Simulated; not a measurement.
# Calculated records

```
! title: TiFe (Pm-3m): from the cell to its phonons
! method: DFT PBEsol, scalar-relativistic, plane waves, PAW
! program: unnamed code
! settings of one run: cutoff 420 eV, 16×16×16 k-mesh, 4×4×4 q-mesh, Methfessel-Paxton occupations, smearing width 0.15 eV
! cost: 5 runs, 8 min in all on 4 threads of Arm Neoverse V1, shared host (the runs of this entry)
! notes: This run has no spin polarisation, although Fe can carry a moment. With no gap, or one that is small against the smearing, the frequencies hang on the k mesh and the smearing, most of all near Kohn anomalies. The phonon runs are without spin polarisation, although Fe often carries a moment. These are harmonic frequencies at zero temperature: anharmonic shifts, linewidths and thermal expansion are left out.
! space group after relaxation (within 0.01 Å): Pm-3m
! volume per atom: 12.4 Å³
! electronic character: no gap on this mesh
! highest optical mode at the zone centre (no LO-TO term): 252 cm⁻¹
! lowest optical zone-centre mode: 252 cm⁻¹
! lowest mode on the q mesh (acoustic modes at Γ apart): 96.2 cm⁻¹
! highest frequency on the path or at a solved wavevector: 393 cm⁻¹
! zero-point energy per atom: 44.7 meV
! heat capacity at 300 K: 22.2 J/(mol atoms K)
! vibrational entropy at 300 K: 23.7 J/(mol atoms K)
! Debye temperature (second moment): 460 K
! imaginary modes on the 4×4×4 q mesh: none
CELL_PARAMETERS angstrom
2.91609 0.00000 0.00000
0.00000 2.91609 0.00000
0.00000 0.00000 2.91609
ATOMIC_POSITIONS crystal
Ti 0.50000 0.50000 0.50000
Fe 0.00000 0.00000 0.00000
```

[Logs are printed without paths, hosts, clocks, repeated set-up lines and the standing remarks that a program may print on its own settings, such as how far it seeks lower states.]

[Hosts, paths, dates, database ids (printed as entryN), source tags and the programs' standing remarks are cut or masked in the printed files.]
